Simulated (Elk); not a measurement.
# InCo3N: which magnetic order is lowest, part 3 of 3

Wanted: the moments of InCo3N and the energy of each order that was tried.

Elk 11.2.3 (patched build); PBE; all-electron APW+lo, Dirac cores, scalar-relativistic bands.

So far, largest spin moment in the muffin-tin sphere (μB): step 2 (run 1 (ferro +++)) 0.909; step 3 (start 2: ferri ++-) 0.662.

## (6) Spin–orbit coupling

Level of this step: PBE; all-electron APW+lo, Dirac cores, scalar-relativistic bands with second-variational spin-orbit coupling (Elk).

Orbital moments arise only with spin–orbit coupling, and measured moments hold them.

The run goes on from the saved lowest state, with the moments along the z axis of the cell.

elk.in

```
tasks
  1
  15

xctype
  20

rgkmax
  7.0

nempty
  14

swidth
  0.002

reducebf
  0.5

epsengy
  1e-05

maxscl
  100

lmaxi
  3

spinpol
  .true.

spinorb
  .true.

cmagz
  .true.

sppath
  './'

avec
  7.23217349094 0.00000000000 0.00000000000
  0.00000000000 7.23217349094 0.00000000000
  0.00000000000 0.00000000000 7.23217349094

atoms
  3
  'In.in'
  1
  0.0000000000 0.0000000000 0.0000000000   0.000000 0.000000 0.000000
  'Co.in'
  3
  0.5000000000 0.5000000000 0.0000000000   0.000000 0.000000 -0.000100
  0.5000000000 0.0000000000 0.5000000000   0.000000 0.000000 -0.000100
  0.0000000000 0.5000000000 0.5000000000   0.000000 0.000000 -0.000100
  'N.in'
  1
  0.5000000000 0.5000000000 0.5000000000   0.000000 0.000000 0.000000

ngridk
  6 6 6
```

Command:

```bash
OMP_NUM_THREADS=4 elk
```

Numbers of over 12 decimals in the logs are rounded to 6 here.

Log:

```text
Warning(gndstate): core states of species 1 leak from the muffin-tin :   0.1317677172E-03
Warning(gndstate): core states of species 2 leak from the muffin-tin :   0.3013956307E-02
Warning(chksvso): spin-orbit splittings by the second variation are low [figures from our tests cut]: local-orbitals by j (lorbdm 7 and 8, zora) mend levels alone

--- INFO.OUT ---
┌─────────────────────────┐
│ Elk code version 11.2.3 │
└─────────────────────────┘

All units are atomic (Hartree, Bohr, etc.)

┌──────────────────────────────────────────┐
│ Ground-state run resuming from STATE.OUT │
└──────────────────────────────────────────┘

Lattice vectors :
   7.232173491       0.000000000       0.000000000
   0.000000000       7.232173491       0.000000000
   0.000000000       0.000000000       7.232173491

Species : 1 (In)
 parameters loaded from : In.in
 name : indium
 nuclear charge    :   -49.00000000
 electronic charge :    49.00000000
 atomic mass :    209300.4102
 muffin-tin radius :    2.600000000
 number of radial points in muffin-tin :   1193
 inner part over the whole radius :   0.9943151076E-02
 number on inner part of muffin-tin    :    850
 approximate nuclear radius :   0.8768807633E-04
 number of mesh points to nuclear radius :    427
 atomic positions (lattice), magnetic fields (Cartesian) :
  1 :   0.00000000  0.00000000  0.00000000    0.00000000  0.00000000  0.00000000

Species : 2 (Co)
 parameters loaded from : Co.in
 name : cobalt
 nuclear charge    :   -27.00000000
 electronic charge :    27.00000000
 atomic mass :    107428.6517
 muffin-tin radius :    2.037763855
 number of radial points in muffin-tin :    993
 inner part over the whole radius :   0.9856053796E-02
 number on inner part of muffin-tin    :    697
 approximate nuclear radius :   0.7243775530E-04
 number of mesh points to nuclear radius :    337
 atomic positions (lattice), magnetic fields (Cartesian) :
  1 :   0.50000000  0.50000000  0.00000000    0.00000000  0.00000000  0.00000000
  2 :   0.50000000  0.00000000  0.50000000    0.00000000  0.00000000  0.00000000
  3 :   0.00000000  0.50000000  0.50000000    0.00000000  0.00000000  0.00000000

Species : 3 (N)
 parameters loaded from : N.in
 name : nitrogen
 nuclear charge    :   -7.000000000
 electronic charge :    7.000000000
 atomic mass :    25532.65216
 muffin-tin radius :    1.528322891
 number of radial points in muffin-tin :    593
 inner part over the whole radius :   0.9942677584E-02
 number on inner part of muffin-tin    :    405
 approximate nuclear radius :   0.4939692610E-04
 number of mesh points to nuclear radius :    171
 atomic positions (lattice), magnetic fields (Cartesian) :
  1 :   0.50000000  0.50000000  0.50000000    0.00000000  0.00000000  0.00000000

Total number of atoms per unit cell :    5
Total muffin-tin volume :    194.9091933
 ratio of muffin-tin to unit cell volume :   0.5152592734

Spin treatment :
 spin-polarised
 spin-orbit coupling
 global magnetic field (Cartesian) :    0.000000000       0.000000000       0.000000000
 collinear magnetisation in z-direction

Number of Bravais lattice symmetries :   48
Number of crystal symmetries         :    8
Crystal has inversion symmetry
Real symmetric eigensolver will be used

k-point grid :      6     6     6
k-point offset :    0.000000000       0.000000000       0.000000000
k-point set is reduced with full crystal symmetry group
Total number of k-points :       44

Muffin-tin radius times maximum |G+k| :    7.000000000
 using average radius
Maximum |G+k| for APW functions       :    3.417429953
Maximum (1/2)|G+k|²                   :    5.839413740
Maximum |G| for potential and density :    12.00000000
Constant for pseudocharge density :    8
 order of it for each species :   15  15  15
 order of it for pair densities of each species (exact exchange by exxq0 0: 15) :   15   9   4
Radial integration step length :    1

G-vector grid sizes :     28    28    28
Number of G-vectors :    11067

Maximum angular momentum used for
 APW functions            :    8
 outer part of muffin-tin :    6
 inner part of muffin-tin :    3

Number of empty states         :     70
Total number of valence states :    210
Total number of core states    :     68

Third-order local-orbitals added for an l without core states : T
Total number of local-orbitals :     91

Exchange-correlation functional :     20     0     0
 Perdew-Burke-Ernzerhof, Phys. Rev. Lett. 77, 3865 (1996)
 gradient requirement :    1
 generalised gradient approximation (GGA)

Smearing type :    3
 Fermi-Dirac
Smearing width :   0.2000000000E-02
Effective electronic temperature (K) :    631.5500496

Mixing type :    3
 Broyden mixing, J. Phys. A: Math. Gen. 17, L317 (1984)

Potential read in from STATE.OUT

┌──────────────────────────────┐
│ Self-consistent loop started │
└──────────────────────────────┘

[... earlier loops left out ...]

┌──────────────────┐
│ Loop number : 15 │
└──────────────────┘

Energies :
 Fermi                       :     0.378228
 sum of occupied eigenvalues :     -5966.2542505249
 electron kinetic            :      10477.807858200
 core electron kinetic       :      9851.8373345599
 Coulomb                     :     -20250.048479263
 Coulomb potential           :     -15993.547348562
 nuclear-nuclear             :     -1450.9795139772
 electron-nuclear            :     -21650.553603151
 Hartree                     :      2851.4846378655
 Madelung                    :     -12253.274804982
 xc potential                :     -450.44869345062
 xc effective B-field        :    -0.66066757193172E-01
 external B-field            :      0.000000
 exchange                    :     -339.42544996301
 correlation                 :     -6.756941
 electron entropic           :    -0.10355569419899E-02
 total energy                :     -10118.424047253
 (external B-field energy excluded from total)

Density of states at Fermi energy :    76.22631899
 (states/Hartree/unit cell)

Estimated indirect band gap :   0.1302720318E-02
 from k-point 21 to k-point 3
Estimated direct band gap   :   0.5466013950E-02
 at k-point 24

Charges :
 core                        :    68.00000000
 valence                     :    69.00000000
 interstitial                :    7.367351067
 muffin-tins (core leakage)
  species : 1 (In)
   atom 1                    :    47.62894574     (  0.1317677172E-03)
  species : 2 (Co)
   atom 1                    :    25.42022431     (  0.3013956307E-02)
   atom 2                    :    25.42015750     (  0.3013856065E-02)
   atom 3                    :    25.42015750     (  0.3013856065E-02)
  species : 3 (N)
   atom 1                    :    5.743163888     (  0.3023985522E-05)
 total in muffin-tins        :    129.6326489
 total calculated charge     :    136.9900082
 total charge                :    137.0000000
 error                       :   0.9991790124E-02

Moments :
 interstitial                :  -0.8228678332E-01
 muffin-tins
  species : 1 (In)
   atom 1                    :  -0.5258393573E-01
  species : 2 (Co)
   atom 1                    :   0.9064932863
   atom 2                    :   0.9056722523
   atom 3                    :   0.9056722523
  species : 3 (N)
   atom 1                    :   0.9828794763E-01
 total in muffin-tins        :    2.763541803
 total moment                :    2.681255019

┌──────────────────────────────┐
│ Self-consistent loop stopped │
└──────────────────────────────┘

Warning : core states of species 1 leak from the muffin-tin :   0.1317677172E-03

Warning : core states of species 2 leak from the muffin-tin :   0.3013956307E-02

Wrote STATE.OUT
```

The job ended after 5.9 min (4 threads of Arm Neoverse V2, shared host; peak memory 0.54 GiB).

Spin moment in the muffin-tin sphere by atom:

| atom | spin moment in the muffin-tin sphere (μB) |
| --- | --- |
| In1 | -0.053 |
| Co2 | 0.906 |
| Co3 | 0.906 |
| Co4 | 0.906 |
| N5 | 0.098 |

This step gave:

```yaml
density_of_states_at_the_fermi_level: 2.801 states/eV/cell
moment_between_the_spheres: -0.08229 μB
magnetization: 2.681 μB
final_state: ferromagnetic
```

Orbital moment <L> in the sphere by atom:

```csv
atom,x (μB),y (μB),z (μB),size
In1,0.0000,0.0000,0.0008,0.0008
Co2,0.0000,0.0000,0.0375,0.0375
Co3,0.0000,0.0000,-0.0036,0.0036
Co4,0.0000,0.0000,-0.0036,0.0036
N5,0.0000,0.0000,0.0025,0.0025
```

## (7) Summary of results

- lowest state found: ferromagnetic (typed ferro +++)
- largest site moment: 0.909 μB
- next state: ferrimagnetic, 43.8 meV a seeded atom higher
- energy gained by spin polarisation: 60.7 meV a seeded atom
- with spin–orbit coupling: largest spin moment and its orbital moment: 0.906 and 0.0375 μB

In words: The lowest state found is ferromagnetic, reached from the start ferro +++, with moments up to 0.909 μB. The next state costs 44 meV a seeded atom. The orbital moment is almost quenched. This is the lowest of 3 finished starts, no proof of the ground state. With a GGA and lmaxo under 10 this build's totals carry angular errors that reach some ten meV an atom in oxides, so smaller differences are in doubt.

[Logs and program files are shortened in this print: banners, set-up blocks, solver, clock and traceback lines can be left out without a mark of their own.]

[Logs are printed without paths, hosts, clocks, repeated set-up lines and the standing remarks that a program may print on its own settings, such as how far it seeks lower states.]

[Hosts, paths, dates, database ids (printed as entryN), source tags and the programs' standing remarks are cut or masked in the printed files.]

[Where a cell is said to come from a database of computed structures, the database is the Materials Project.]
